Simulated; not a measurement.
```
SrO (Fm-3m): lattice thermal conductivity
1.0
     0.00000    2.53234    2.53234
     2.53234    0.00000    2.53234
     2.53234    2.53234    0.00000
Sr O
1 1
Direct
  0.50000 0.50000 0.50000
  0.00000 0.00000 0.00000
# method: DFT LDA, scalar-relativistic, plane waves, PAW; PAW set soft_1
# program: unnamed code
# settings of one run: cutoff 420 eV, 6×6×6 k-mesh, fixed occupations, search for lower states off, third order supercell 3×3×3, pair cutoff 4.536 Å, distances inside cutoff 3, atoms in the supercell 54, q-mesh of the transport sums 21×21×21, isotopes natural, dipole term asked on, 6×6×6 q-mesh, PAW set soft 1
# notes: The database entry behind the starting cell differs from later determinations by our own check (about 0.5 % short). The program’s warnings: rigid motions undeclared and third order batch solves more supercells. The first rung (16 atoms, cutoff 2.68 Å) gave 309 W/(m K) by relaxation time for 0.22 times the cost of the last; short cutoffs miss scattering channels and can err either way, and the meshes changed too. A measured thermal conductivity near room temperature is 12 W/m/K (arXiv:1611.05714); the calculated 17.8 W/m/K differs by +49 %. The relaxed cell is 4 % smaller in volume than the database cell, which stiffens most phonons and usually raises κ; [rest of the remark cut]
# highest frequency: 473 cm⁻¹
# Debye temperature from the second moment: 460 K
# κ at 300 K (relaxation time): 17.52 W/m/K
# κ at 300 K (full solution): 17.82 W/m/K
# mean free path at half of κ: 196 nm
# share of κ above the three lowest branches: 0.041
```

```
ZnS (F-43m): lattice thermal conductivity
1.0
     0.00000    2.64836    2.64836
     2.64836    0.00000    2.64836
     2.64836    2.64836    0.00000
Zn S
1 1
Direct
  0.25000 0.25000 0.25000
  0.00000 0.00000 0.00000
# method: DFT LDA, scalar-relativistic, plane waves, PAW; PAW set soft_1
# program: unnamed code
# settings of one run: cutoff 420 eV, 8×8×8 k-mesh, fixed occupations, search for lower states off, third order supercell 4×4×4, pair cutoff 4.542 Å, distances inside cutoff 3, atoms in the supercell 128, q-mesh of the transport sums 21×21×21, isotopes natural, dipole term asked on, 8×8×8 q-mesh, PAW set soft 1
# cost: 4 runs, 7.8 min in all on 1 × NVIDIA GB200 with 18 threads of Arm Neoverse V2, shared host (the runs of this entry)
# notes: The database entry behind the starting cell differs from later determinations by our own check (about 0.1 % short). The program’s warnings: phonon interpolation lacks quadrupole term and rigid motions undeclared. A measured thermal conductivity near room temperature is 27 W/m/K (arXiv:1611.05714); the calculated 66.4 W/m/K differs by +146 %. The relaxed cell is 6 % smaller in volume than the database cell, which stiffens most phonons and usually raises κ; no run here tested that. Four-phonon, defect and boundary scattering, which are left out, would lower the calculated value; thermal expansion is left out too. [rest of the remark cut]
# highest frequency: 351 cm⁻¹
# Debye temperature from the second moment: 458 K
# κ at 300 K (relaxation time): 65.34 W/m/K
# κ at 300 K (full solution): 66.4 W/m/K
# mean free path at half of κ: 582 nm
# share of κ above the three lowest branches: 0.003
```

```
Phonon transport in MgO (Periclase, Fm-3m)
1.0
     0.00000    2.08032    2.08032
     2.08032    0.00000    2.08032
     2.08032    2.08032    0.00000
Mg O
1 1
Direct
  0.00000 0.00000 0.00000
  0.50000 0.50000 0.50000
# method: DFT LDA, scalar-relativistic, plane waves, PAW; PAW set soft_1
# program: unnamed code
# settings of one run: cutoff 420 eV, 8×8×8 k-mesh, fixed occupations, search for lower states off, third order supercell 4×4×4, pair cutoff 5.246 Å, distances inside cutoff 6, atoms in the supercell 128, q-mesh of the transport sums 25×25×25, isotopes natural, dipole term asked on, 4×4×4 supercell, PAW set soft 1
# cost: 4 runs, 4.2 min in all on 1 × NVIDIA GB200 with 18 threads of Arm Neoverse V2, shared host (the runs of this entry)
# notes: The database entry behind the starting cell differs from later determinations by our own check (about 0.1 % long). The program’s warnings: rigid motions undeclared and third order batch solves more supercells. A measured thermal conductivity near room temperature is 60 W/m/K (arXiv:1611.05714); the calculated 62.7 W/m/K differs by +4 %. Part of this agreement may be a cancellation, since four-phonon scattering and the shift of frequencies with temperature are both left out, and a relaxation-time value usually lies below the full solution. The conductivities include the coherence part between close branches; [rest of the remark cut]
# highest frequency: 714.6 cm⁻¹
# Debye temperature from the second moment: 778 K
# κ at 300 K (relaxation time): 62.66 W/m/K
# mean free path at half of κ: 36.9 nm
# share of κ above the three lowest branches: 0.13
```

```
Phonon transport in CeO2 (Fm-3m)
1.0
     0.00000    2.69929    2.69929
     2.69929    0.00000    2.69929
     2.69929    2.69929    0.00000
Ce O
1 2
Direct
  0.00000 0.00000 0.00000
  0.25000 0.25000 0.25000
  0.75000 0.75000 0.75000
# method: DFT PBEsol, scalar-relativistic, plane waves, PAW; PAW set soft_1
# program: unnamed code
# settings of one run: cutoff 420 eV, 12×12×12 k-mesh, fixed occupations, search for lower states off, third order supercell 3×3×3, pair cutoff 2.849 Å, distances inside cutoff 2, atoms in the supercell 81, q-mesh of the transport sums 19×19×19, isotopes natural, dipole term asked on, 6×6×6 q-mesh, PAW set soft 1
# notes: The program’s warnings: phonon interpolation lacks quadrupole term and rigid motions undeclared. The first rung (24 atoms, cutoff 2.85 Å) gave 15 W/(m K) by relaxation time for 0.094 times the cost of the last; the two share the cutoff and differ in supercell or meshes, so the cutoff itself is not tested. A measured thermal conductivity near room temperature is 10.8 W/m/K (arXiv:1611.05481); the calculated 16.1 W/m/K differs by +49 %. Four-phonon, defect and boundary scattering, which are left out, would lower the calculated value; thermal expansion is left out too. The conductivities include the coherence part between close branches; [rest of the remark cut]
# highest frequency: 571.3 cm⁻¹
# Debye temperature from the second moment: 611 K
# κ at 300 K (relaxation time): 16.06 W/m/K
# mean free path at half of κ: 14.8 nm
# share of κ above the three lowest branches: 0.271
```

```
Heat carried by phonons in CaF2 (Fluorite, Fm-3m)
1.0
     0.00000    2.66277    2.66277
     2.66277    0.00000    2.66277
     2.66277    2.66277    0.00000
Ca F
1 2
Direct
  0.00000 0.00000 0.00000
  0.25000 0.25000 0.25000
  0.75000 0.75000 0.75000
# method: DFT LDA, scalar-relativistic, plane waves, PAW; PAW set soft_1
# program: unnamed code
# settings of one run: cutoff 420 eV, 8×8×8 k-mesh, fixed occupations, search for lower states off, third order supercell 4×4×4, pair cutoff 4.762 Å, distances inside cutoff 5, atoms in the supercell 192, q-mesh of the transport sums 21×21×21, isotopes natural, dipole term asked on, 8×8×8 q-mesh, PAW set soft 1
# notes: The program’s warnings: phonon interpolation lacks quadrupole term, rigid motions undeclared and third order batch solves more supercells. A measured thermal conductivity near room temperature is 9.76 W/m/K (arXiv:1611.05481); the calculated 13.3 W/m/K differs by +36 %. The relaxed cell is 7 % smaller in volume than the database cell, which stiffens most phonons and usually raises κ; no run here tested that. Four-phonon, defect and boundary scattering, which are left out, would lower the calculated value; thermal expansion is left out too. The conductivities include the coherence part between close branches; [rest of the remark cut]
# highest frequency: 486.8 cm⁻¹
# Debye temperature from the second moment: 524 K
# κ at 300 K (relaxation time): 13.32 W/m/K
# mean free path at half of κ: 9.04 nm
# share of κ above the three lowest branches: 0.271
```

Wall times in the study that this comes from, which may hold more runs than are used here (cutoff 420 eV), all on 1 × NVIDIA GB200 (shared by up to 2 runs) with 18 threads of Arm Neoverse V2, shared host:

| run | level | formula | atoms | k-mesh | q-mesh | supercell | third-order supercell | dense mesh | runs | wall time |
| --- | --- | --- | --- | --- | --- | --- | --- | --- | --- | --- |
| SCF | LDA | CaF2 | 3 | 6×6×6 | – | – | – | – | 1 | 1.1 s |
| cell relaxation | LDA | CaF2 | 3 | 8×8×8 | – | – | – | – | 2 | 1.9 to 5.1 s each |
| finite-displacement phonons and thermal conductivity | LDA | CaF2 | 3 in the unit cell | 8×8×8 | 8×8×8 | – | 4×4×4 | 21×21×21 | 1 | 12 min |
| SCF | PBEsol | CeO2 | 3 | 6×6×6 | – | – | – | – | 1 | 0.83 s |
| cell relaxation | PBEsol | CeO2 | 3 | 10×10×10 | – | – | – | – | 1 | 2.3 s |
| cell relaxation | PBEsol | CeO2 | 3 | 12×12×12 | – | – | – | – | 1 | 2.4 s |
| finite-displacement phonons and thermal conductivity (altered settings) | PBEsol | CeO2 | 3 in the unit cell | 8×8×8 | – | 2×2×2 | 2×2×2 | 11×11×11 | 1 | 30 s |
| finite-displacement phonons and thermal conductivity | PBEsol | CeO2 | 3 in the unit cell | 12×12×12 | 6×6×6 | – | 3×3×3 | 19×19×19 | 1 | 5.5 min |
| SCF | LDA | SrO | 2 | 6×6×6 | – | – | – | – | 1 | 0.7 s |
| cell relaxation | LDA | SrO | 2 | 8×8×8 | – | – | – | – | 1 | 3.3 s |
| cell relaxation | LDA | SrO | 2 | 9×9×9 | – | – | – | – | 1 | 1.2 s |
| finite-displacement phonons and thermal conductivity (altered settings) | LDA | SrO | 2 in the unit cell | 8×8×8 | 4×4×4 | – | 2×2×2 | 13×13×13 | 1 | 21 s |
| finite-displacement phonons and thermal conductivity | LDA | SrO | 2 in the unit cell | 6×6×6 | 6×6×6 | – | 3×3×3 | 21×21×21 | 1 | 66 s |

[Logs are printed without paths, hosts, clocks, repeated set-up lines and the standing remarks that a program may print on its own settings, such as how far it seeks lower states.]

[Hosts, paths, dates, database ids (printed as entryN), source tags and the programs' standing remarks are cut or masked in the printed files.]

[A step with changed settings may run another functional than the one named; its input shows which.]
